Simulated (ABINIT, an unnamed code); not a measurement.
# Do two plane-wave codes agree on NaF (Villiaumite)?, part 2 of 2

Aim: repeat a many-body step on NaF (Villiaumite) in a second program.

ABINIT 10.8.3 and the unnamed code; PBE and many-body steps on it, plane waves. Known limits of the many-body steps: not at the basis limit.

So far. Step 3 (Screening, 6×6×6 mesh, 190 bands, screening to 283 eV): Local fields lower ε∞ by 5 %. Step 4 (ABINIT, norm-conserving, Godby-Needs plasmon pole): The gap on the mesh goes from 6.39 eV to 10.64 eV, a correction of +4.25 eV.

The database entry behind the starting cell differs from later determinations by our own check (0.1 to 0.3 % short, probably kX units), so it need not match the best structure at ambient conditions.

## Step 6: ABINIT, norm-conserving, contour deformation

This step: G0W0 on PBE, plane waves, norm-conserving pseudopotentials.

Input file run.abi:

```
acell 3*1.0 Angstrom
rprim 
  0.000000000000 2.310000000000 2.310000000000
  2.310000000000 0.000000000000 2.310000000000
  2.310000000000 2.310000000000 0.000000000000
ntypat 2
znucl 11 9
natom 2
typat 1 2
xred 
  0.000000000000 0.000000000000 0.000000000000
  0.500000000000 0.500000000000 0.500000000000
pp_dirpath "pseudos"
pseudos "Na.upf, F.upf"
ecut 38
ngkpt 6 6 6
nshiftk 1
shiftk 0 0 0
kptopt 1
chksymbreak 0
istwfk *1
occopt 1
irdwfk 1
optdriver 4
nband 190
gwcalctyp 2
ecutsigx 38
symsigma 1
nkptgw 1
kptgw 
  0.0000000000 0.0000000000 0.0000000000
bdgw 
  6 12
ecuteps 10.4
irdscr 1
indata_prefix "in"
outdata_prefix "out"
tmpdata_prefix "tmp"
```

Run with:

```
OMP_NUM_THREADS=1 mpirun -n 4 abinit run.abi > log
```

Numbers of over 12 decimals in the logs are rounded to 6 here.

The log of the run:

```text
.Version 10.8.3 of ABINIT. v10.8.2 released Aug 2026.

 Symmetries : space group Fm -3 m (#225); Bravais cF (face-center cubic)
[... echo of the input left out ...]
== DATASET  1 ==================================================================
-   mpi_nproc: 4, omp_nthreads: 1 (-1 if OMP is not activated)

--- !DatasetInfo
iteration_state: {dtset: 1, }
dimensions: {natom: 2, nkpt: 16, mband: 190, nsppol: 1, nspinor: 1, nspden: 1, mpw: 1874, }
cutoff_energies: {ecut:  38.0, pawecutdg:  -1.0, }
electrons: {nelect:   1.60000000E+01, charge:   0.00000000E+00, occopt:   1.00000000E+00, tsmear:   1.00000000E-02, }

 SIGMA: Calculation of the GW corrections

 Based on a program developped by R.W. Godby, V. Olevano, G. Onida, and L. Reining.
 Incorporated in ABINIT by V. Olevano, G.-M. Rignanese, and M. Torrent.
.Using double precision arithmetic ; gwpc =  8

[... cell and pseudopotentials left out ...]
--------------------------------------------------------------------------------

 ==== K-mesh for the wavefunctions ====
 Number of points in the irreducible wedge :    16
[... list of points left out ...]
 Together with 48 symmetry operations and time-reversal symmetry
 yields   216 points in the full Brillouin Zone.

 ==== Q-mesh for screening function ====
 Number of points in the irreducible wedge :    16
[... list of points left out ...]
 Together with 48 symmetry operations and time-reversal symmetry
 yields   216 points in the full Brillouin Zone.

 vcoul_init : cutoff-mode = AUXILIARY_FUNCTION
 q-points for optical limit:   1
     1)      0.000010    0.000020    0.000030
 setmesh: FFT mesh size selected  =    36x   36x   36
          total number of points  =        46656

 Number of electrons calculated from density =   16.0000; Expected =   16.0000
[...]
number of symmetry operations                      48
 number of k-points in BZ                          216
 number of q-points in BZ                          216
 number of frequencies for dSigma/dE                 9
 frequency step for dSigma/dE [eV]                0.25
 number of omega for Sigma on real axis              0
 max omega for Sigma on real axis  [eV]           0.00
 zcut for avoiding poles [eV]                     0.10

 EPSILON^-1 parameters (SCR file):
 dimension of the eps^-1 matrix on file            283
 dimension of the eps^-1 matrix used               283
 number of plane-waves for wavefunctions          1837
 number of bands                                   190
 number of q-points in IBZ                          16
 number of frequencies                              24
 number of real frequencies                         16
 number of imag frequencies                          8

 matrix elements of self-energy operator (all in [eV])

 Perturbative Calculation

--- !SelfEnergy_ee
iteration_state: {dtset: 1, }
kpoint     : [   0.000,    0.000,    0.000, ]
spin       : 1
KS_gap     :    6.390
QP_gap     :   10.538
Delta_QP_KS:    4.148
data: !SigmaeeData |
     Band     E0 <VxcDFT>   SigX SigC(E0)      Z dSigC/dE  Sig(E)    E-E0       E
        6  -1.330 -22.508 -30.235   4.204   0.797  -0.255 -25.316  -2.808  -4.137
        6   0.000   0.000   0.000   0.000   0.000   0.000   0.000   0.000   0.000
        7  -1.330 -22.508 -30.235   4.204   0.797  -0.255 -25.316  -2.808  -4.137
[...]
12  17.827  -7.169  -2.170  -3.285   0.874  -0.144  -5.671   1.498  19.325
       12   0.000   0.000   0.000  -0.028   0.000   0.000  -0.024  -0.024  -0.024

== END DATASET(S) ==============================================================
================================================================================

 -outvars: echo values of variables after computation  --------
           etotal      0.0000000000E+00
            nband         190
             nkpt          16
          spgroup         225
 [... the other variables as echoed above ...]

 Calculation completed.
```

Hardware: 4 MPI ranks of Intel Xeon Platinum 8488C (Sapphire Rapids), shared host.

Numbers from this step:

```yaml
g0w0_gap_on_the_points_computed: 10.54 eV
starting_gap_on_the_mesh: 6.390 eV
k_of_the_valence_top: 0, 0, 0
k_of_the_conduction_bottom: 0, 0, 0
z_at_the_valence_top: 0.797
z_at_the_conduction_bottom: 0.894
least_direct_g0w0_gap_on_the_computed_points: 10.54 eV
```

Against G0W0 in ABINIT (6×6×6 mesh, 190 bands, screening to 283 eV, Godby-Needs plasmon pole), the gap moves by −0.101 eV.

## Step 7: unnamed code, norm-conserving, Godby-Needs plasmon pole

This step: unnamed code; G0W0 on PBE, plane waves, norm-conserving pseudopotentials.

Now the one-shot GW correction: screening in the RPA, then the self-energy of the levels asked for.

Input file input.yaml:

```yaml
crystal:
  lattice:
    - [0.0, 2.31, 2.31]
    - [2.31, 0.0, 2.31]
    - [2.31, 2.31, 0.0]
  atoms:
    - { symbol: Na, position: [0.0, 0.0, 0.0] }
    - { symbol: F, position: [0.5, 0.5, 0.5] }
kpoints:
  mp_grid: { grid: [6, 6, 6] }
hamiltonian:
  xc: pbe
  pseudopotentials: { kind: nc, accuracy: standard }
scf:
  occupations: { method: fixed }
gw:
  n_empty_bands: 182
  ecut_chi: 283.0
  qp_bands: [v2, c2]
  qp_kpoints: [[0.0, 0.0, 0.0]]
  screening: { model: godby_needs }
  pair_densities: pseudo
  plasmon_pole_fit_frequency: 29.9147
basis:
  ecutwfc: 1034.03
```

Run with:

```
dft run input.yaml --threads 4 --pin off --max-ram 14745MiB --backend cpu --events-out ev --progress --plain --runs-dir out
```

The log of the run:

```text
Warning: basis.ecutwfc = 1034.03 eV is below the records' recommended 1197.300995 eV, and the density's cutoff is lower with it unless basis.ecutrho_ratio is high enough to keep the records' density cutoff: compare with a run at a higher cutoff
Engine: dft, x86_64-unknown-linux-gnu
Pseudopotentials: kind: nc
Pseudopotential: Na, nc, valence charge 9, recommended cutoff 1197.300995 eV (normal), Na.nc.paw (PseudoDojo's, or run here from an input of PseudoDojo's; its table is named by hamiltonian.pseudopotentials.accuracy)
Pseudopotential: F, nc, valence charge 7, recommended cutoff 1142.878222 eV (normal), F.nc.paw (PseudoDojo's, or run here from an input of PseudoDojo's; its table is named by hamiltonian.pseudopotentials.accuracy)
Functional definition: PBE
  parameter kappa = 0.804
  parameter beta = 0.066725
  exchange = pbe_x(kappa = kappa, mu = beta*pi^2/3)
  correlation = pbe_c(beta = beta)
Crystal: 2 atoms, lattice volume = 24.653 Å³
Basis set: ecut = 1034.03 eV, 1837 PW (Γ)
Bands: 12, of which v1, the nominal top of the filled ones, is band 8 counted from 1 (7 counted from 0)
Symmetry: 48 space group operations
Space group: Fm-3m (ITA 225), of the structure as read, at distance tolerance 2.9e-5 Å
k-points: 16 of 216
Non-local potential: Na, projectors of the file, l = 0: 2, l = 1: 2
Non-local potential: F, projectors of the file, l = 0: 2, l = 1: 2, l = 2: 1
Initial density: superposition of atomic densities (chi_scale 0.1, normalization cell, long waves kept (reshape's long-wave potential 0.00 eV rms))
Initial wavefunctions: pseudopotential atomic-orbital guess
Functional: x = pbe(κ = 0.804, μ = 0.219515), c = pbe(β = 0.066725)
SCF iter   1: F=—  HF=-1920.831877 eV  |F-HF|=—  |Δ(HF+E_count)|=         —  Δρ=2.16e-1  dr2=7.43e0  ethr=3.10e-3  ⟨swp⟩=4.8  Hψ=985  notcnv=0  defer=29
preconditioner: auto → none  [insulator: Δε(μ)=3.317 eV  Ē_g=27.397 eV  n_scr=8 (ndim 8)  ℏωp=28.0 eV  f_vac=0.000  ε∞_Penn≈2.0]
SCF iter   2: F=—  HF=-1918.348047 eV  |F-HF|=—  |Δ(HF+E_count)|=    2.48e0  Δρ=9.69e-2  dr2=1.39e0  ethr=3.10e-3  ⟨swp⟩=3.5  Hψ=554  notcnv=0  defer=29
SCF iter   3: F=—  HF=-1917.951357 eV  |F-HF|=—  |Δ(HF+E_count)|=   3.97e-1  Δρ=1.94e-2  dr2=6.51e-2  ethr=3.10e-3  ⟨swp⟩=2.4  Hψ=322  notcnv=0  defer=29
SCF iter   4: F=—  HF=-1917.938606 eV  |F-HF|=—  |Δ(HF+E_count)|=   1.28e-2  Δρ=8.10e-3  dr2=5.16e-3  ethr=4.07e-4  ⟨swp⟩=2.3  Hψ=353  notcnv=0  defer=30
SCF iter   5: F=—  HF=-1917.940365 eV  |F-HF|=—  |Δ(HF+E_count)|=   1.76e-3  Δρ=7.57e-4  dr2=1.55e-4  ethr=3.22e-5  ⟨swp⟩=2.9  Hψ=300  notcnv=0  defer=30
SCF iter   6: F=—  HF=-1917.940379 eV  |F-HF|=—  |Δ(HF+E_count)|=   1.39e-5  Δρ=2.44e-4  dr2=1.34e-5  ethr=9.72e-7  ⟨swp⟩=2.0  Hψ=290  notcnv=0  defer=30
SCF iter   7: F=—  HF=-1917.940387 eV  |F-HF|=—  |Δ(HF+E_count)|=   7.97e-6  Δρ=3.55e-5  dr2=1.17e-7  ethr=8.41e-8  ⟨swp⟩=2.4  Hψ=338  notcnv=0  defer=30
SCF iter   8: F=-1917.940387 eV  HF=-1917.940387 eV  |F-HF|=3.08e-9  |Δ(HF+E_count)|=   1.09e-8  Δρ=5.94e-6  dr2=4.90e-9  ethr=6.25e-10  ⟨swp⟩=4.9  Hψ=768  notcnv=0
SCF 1 converged in 8 iterations: F = -1917.940387 eV  dr2 = 4.90e-9
NSCF: frozen V_eff on 16 k-points
G₀W₀ screening: q 1/16
[... further progress lines ...]
NSCF: frozen V_eff on 1 k-points
NSCF: frozen V_eff on 1 k-points
SCF converged after 8 iterations
Free energy (F): -1917.940387 eV
Harris-Foulkes:  -1917.940387 eV  (|F-HF|=3.08e-9)
Internal energy: -1917.940387 eV  (E = F + TS)
E sigma→0 (E₀):  -1917.940387 eV
Fermi energy:    0.999129 eV
--- Per-component energies (eV) ---
  E_band       = -233.677611
  E_kinetic    = 1201.440702
  E_local      = -1777.422039  (includes V_loc(G=0)·N_el)
  E_nonlocal   = -474.870082
  E_hartree    = 615.874865
  E_xc         = -340.126911
  E_vxc        = -414.578370  (∫ρ·V_xc dr)
  E_ewald      = -1142.836923
  E_smearing   = -0.000000  (= −TS)
  E_closure    = -0.000000  (closes the sum)
  Σ components = -1917.940387   (vs F -1917.940387, Δ=0.00e0)
--- Band table (eV; the first three rows and the last of 16) ---
  k-point 0: bands = [... 4 lower, -17.9446, 0.9991, 0.9991, 0.9991, 7.3886, 20.1552, 20.1552, 20.1552]
  k-point 1: bands = [... 4 lower, -17.5936, 0.5144, 0.9342, 0.9342, 8.3163, 17.6418, 20.5541, 20.5541]
  k-point 2: bands = [... 4 lower, -17.2602, -0.2613, 0.8073, 0.8073, 10.3080, 15.1033, 21.1550, 21.1550]
  k-point 15: bands = [... 4 lower, -17.5057, -0.0843, 0.3493, 0.4675, 14.2811, 14.3674, 15.7289, 18.8727]
--- G₀W₀: ω_p = 29.9147 eV, 216 q-points, 182 empty bands' worth ---
  eigenvalues of the whole cell's RPA ε∞ on this k-mesh (on a slab, of 1 + 4πα/V) = 1.8004, 1.8004, 1.8004; static W/v taken at q = 0 is 0.555425
  GN-PPA: 6172044/15279855 pairs with Re ω̃² < 0 across q-mesh
  bands read: the sum over 190 bands ends inside a degenerate multiplet in 2 slots, whose members it reads at an even weight; the widest, k=4: bands 190 to 191 (counted from 1) at 1/2 each
    ik  band        ε_KS         Σx   Σc(E_QP)       V_xc       Z   E_QP_lin       E_QP  E_QP is
     0     7      0.9991   -30.2763     4.8934   -22.5079  0.8224    -1.9230    -1.8759  root
     0     8      0.9991   -30.2763     4.8934   -22.5079  0.8224    -1.9230    -1.8759  root
     0     9      7.3886    -5.3242    -2.8038    -9.4653  0.9039     8.7302     8.7259  root
     0    10     20.1552    -2.1702    -3.4041    -7.1693  0.9182    21.7791    21.7502  root
```

It took 18 s on 4 threads; peak memory 0.96 GiB.

This step gave:

```yaml
g0w0_gap_on_the_points_computed: 10.60 eV
starting_gap_on_the_mesh: 6.389 eV
z_at_the_valence_top: 0.8224
z_at_the_conduction_bottom: 0.9039
k_of_the_valence_top: 0, 0, 0
k_of_the_conduction_bottom: 0, 0, 0
gap_by_the_linearised_equation: 10.65 eV
```

Against G0W0 in ABINIT (6×6×6 mesh, 190 bands, screening to 283 eV, Godby-Needs plasmon pole), the gap moves by −0.036 eV.

## Step 8: unnamed code, PAW, contour deformation

This step: G0W0 on PBE, plane waves, PAW.

input.yaml, the sections that differ from step 7:

```yaml
hamiltonian:
  xc: pbe
gw:
  n_empty_bands: 182
  ecut_chi: 283.0
  qp_bands: [v2, c2]
  qp_kpoints: [[0.0, 0.0, 0.0]]
  screening: { model: contour_deformation }
# crystal, kpoints, scf: as in step 7
# basis: removed
```

The log of the run:

```text
[...]
Crystal: 2 atoms, lattice volume = 24.653 Å³
Basis set: ecut = 420 eV, 531 PW (Γ)
Bands: 12, of which v1, the nominal top of the filled ones, is band 8 counted from 1 (7 counted from 0)
Symmetry: 48 space group operations
[...]
k-points: 16 of 216
[...]
SCF iter   1: F=—  HF=-2297.421184 eV  |F-HF|=—  |Δ(HF+E_count)|=         —  Δρ=7.31e-4  dr2=8.81e-5  ethr=1.77e-3  ⟨swp⟩=4.7  Hψ=944  notcnv=0  defer=27
[...]
SCF iter   6: F=-2297.420875 eV  HF=-2297.420876 eV  |F-HF|=5.04e-8  |Δ(HF+E_count)|=   8.42e-8  Δρ=1.79e-5  dr2=5.61e-8  ethr=6.25e-10  ⟨swp⟩=4.6  Hψ=799  notcnv=0
SCF 1 converged in 6 iterations: F = -2297.420875 eV  dr2 = 5.61e-8
[...]
NSCF: frozen V_eff on 16 k-points
G₀W₀ screening: q 1/16
[... further progress lines ...]
[...]
SCF converged after 6 iterations
Free energy (F): -2297.420875 eV
[...]
Internal energy: -2297.420875 eV  (E = F + TS)
E sigma→0 (E₀):  -2297.420875 eV
Fermi energy:    1.087994 eV
[...]
--- Band table (eV; the first three rows and the last of 16) ---
  k-point 0: bands = [... 4 lower, -17.8303, 1.0880, 1.0880, 1.0880, 7.4535, 20.1419, 20.1419, 20.1419]
  k-point 1: bands = [... 4 lower, -17.5160, 0.6006, 1.0231, 1.0231, 8.3841, 17.6628, 20.5494, 20.5494]
  k-point 2: bands = [... 4 lower, -17.1900, -0.1801, 0.8944, 0.8944, 10.3757, 15.1519, 21.1858, 21.1858]
  k-point 15: bands = [... 4 lower, -17.4401, -0.0017, 0.4347, 0.5533, 14.3468, 14.4072, 15.7927, 18.9240]
--- G₀W₀: contour deformation, 6 samples at zero and on the imaginary axis and 4 off it, 216 q-points, 182 empty bands' worth ---
[...]
0     7      1.0880   -31.4847     5.0055   -23.6316  0.7991    -1.8533    -1.7596  root
     0     8      1.0880   -31.4847     5.0055   -23.6316  0.7991    -1.8533    -1.7596  root
     0     9      7.4535    -5.9956    -2.7967   -10.2648  0.8959     8.9362     8.9261  root
     0    10     20.1419    -2.1653    -3.5164    -7.1994  0.8769    21.6834    21.6595  root
```

The job ended after 27 s (4 threads; peak memory 0.41 GiB; 84 s of CPU time).

Numbers from this step:

- G0W0 gap on the points computed: 10.69 eV
- starting gap on the mesh: 6.366 eV
- Z at the valence top: 0.7991
- Z at the conduction bottom: 0.8959
- k of the valence top: 0, 0, 0
- k of the conduction bottom: 0, 0, 0
- gap by the linearised equation: 10.79 eV

Against G0W0 in ABINIT (6×6×6 mesh, 190 bands, screening to 283 eV, contour deformation), the gap moves by +0.149 eV.

## Step 9: unnamed code, norm-conserving, contour deformation

This step: G0W0 on PBE, plane waves, norm-conserving pseudopotentials.

input.yaml: that of step 8 with these lines changed.

```diff
@@ -12,2 +12,3 @@
   xc: pbe
+  pseudopotentials: { kind: nc, accuracy: standard }
 scf:
@@ -20 +21,4 @@
   screening: { model: contour_deformation }
+  pair_densities: pseudo
+basis:
+  ecutwfc: 1034.03
```

The log of the run:

```text
[...]
Crystal: 2 atoms, lattice volume = 24.653 Å³
Basis set: ecut = 1034.03 eV, 1837 PW (Γ)
Bands: 12, of which v1, the nominal top of the filled ones, is band 8 counted from 1 (7 counted from 0)
Symmetry: 48 space group operations
[...]
k-points: 16 of 216
[...]
k-point 15: bands = [... 4 lower, -17.5057, -0.0843, 0.3493, 0.4675, 14.2811, 14.3674, 15.7289, 18.8727]
[...]
0     7      0.9991   -30.2763     4.8877   -22.5079  0.8021    -1.9773    -1.8816  root
     0     8      0.9991   -30.2763     4.8877   -22.5079  0.8021    -1.9773    -1.8816  root
     0     9      7.3886    -5.3242    -2.8309    -9.4653  0.8962     8.7066     8.6989  root
     0    10     20.1552    -2.1702    -3.5295    -7.1693  0.8776    21.6468    21.6247  root
[key lines of the parts left out:]
SCF converged after 8 iterations
Free energy (F): -1917.940387 eV
Fermi energy:    0.999129 eV
```

Wall time 30 s (4 threads); peak memory 0.61 GiB; 1.7 min of CPU time.

This step gave:

| Item | Value |
| --- | --- |
| G0W0 gap on the points computed | 10.58 eV |
| starting gap on the mesh | 6.389 eV |
| k of the valence top | 0, 0, 0 |
| k of the conduction bottom | 0, 0, 0 |
| gap by the linearised equation | 10.68 eV |

Against G0W0 in ABINIT (6×6×6 mesh, 190 bands, screening to 283 eV, contour deformation), the gap moves by +0.043 eV.

## Step 10: Side by side

Times are wall times on the hardware named with each run, good to a factor of about two.

| run | mesh | bands | screening cutoff (eV) | DFT gap (eV) | gap on the mesh (eV) | direct (eV) | ε∞ used | time |
| --- | --- | --- | --- | --- | --- | --- | --- | --- |
| ABINIT, norm-conserving, Godby-Needs plasmon pole | 6×6×6 | 190 | 283 | 6.390 | 10.638 | 10.638 | 1.80 | - |
| ABINIT, norm-conserving, contour deformation | 6×6×6 | 190 | 283 | 6.390 | 10.537 | 10.537 | 1.81 | - |
| unnamed code, norm-conserving, Godby-Needs plasmon pole | 6×6×6 | 190 | 283 | 6.389 | 10.602 | - | 1.80 | 18 s |
| unnamed code, PAW, contour deformation | 6×6×6 | 190 | 283 | 6.366 | 10.686 | - | 1.80 | 27 s |
| unnamed code, norm-conserving, contour deformation | 6×6×6 | 190 | 283 | 6.389 | 10.580 | - | 1.80 | 30 s |

## Step 11: Results

```
ABINIT, norm-conserving, Godby-Needs plasmon pole : 10.638 eV
ABINIT, norm-conserving, contour deformation      : 10.537 eV
unnamed code, norm-conserving, Godby-Needs plasmon pole : 10.602 eV
unnamed code, PAW, contour deformation                  : 10.686 eV
unnamed code, norm-conserving, contour deformation      : 10.580 eV
known limits                                      : not at the basis limit
```

In words: unnamed code, norm-conserving, Godby-Needs plasmon pole lies −0.036 eV from ABINIT, norm-conserving, Godby-Needs plasmon pole; the starts differ by +0.000 eV and the shifts by −0.036 eV. The unnamed code solves the quasiparticle equation for its root while ABINIT linearises it; linearised, the unnamed code gives 10.653 eV, +0.015 eV from ABINIT. The unnamed code, PAW, contour deformation lies +0.149 eV from ABINIT, norm-conserving, contour deformation; the starts differ by −0.024 eV and the shifts by +0.173 eV. The unnamed code solves the quasiparticle equation for its root while ABINIT linearises it; linearised, the unnamed code gives 10.790 eV, +0.253 eV from ABINIT. The unnamed code, norm-conserving, contour deformation lies +0.043 eV from ABINIT, norm-conserving, contour deformation; the starts differ by +0.000 eV and the shifts by +0.043 eV. The unnamed code solves the quasiparticle equation for its root while ABINIT linearises it; linearised, the unnamed code gives 10.684 eV, +0.147 eV from ABINIT. Rows with PAW differ in potentials and in the treatment of core-valence exchange; only pairs with norm-conserving files and the same frequency model test the programs themselves. The unnamed code builds its density on the GW mesh itself and its time holds the whole chain; ABINIT read a density from a denser mesh. Bands and cutoff are finite, so the gap is not at the basis limit. The miss can reach some tenths of an eV and take either sign; the mesh is an error of its own. In the G0W0 runs levels were corrected at 1 k point alone, so a gap called «on the mesh» is the least over those, and an edge elsewhere would be missed.

[Paths, hosts, dates, memory and timing lines, banners, echoed tables and standing remarks are left out of the program output.]

[Logs are printed without paths, hosts, clocks, repeated set-up lines and the standing remarks that a program may print on its own settings, such as how far it seeks lower states.]

[Runs of the session that timed out or met a known fault of the program may be left out.]

[Hosts, paths, dates, database ids (printed as entryN), source tags and the programs' standing remarks are cut or masked in the printed files.]

[G0W0 gaps are taken among the corrected bands and points alone; a level outside them can change the order at an edge.]

[Where the unnamed code stands beside ABINIT at settings called matched, ABINIT's density can come from a denser mesh and the files from another edition; pairs whose starting gaps differed by over 0.03 eV were left out, so agreement reads better than it is.]
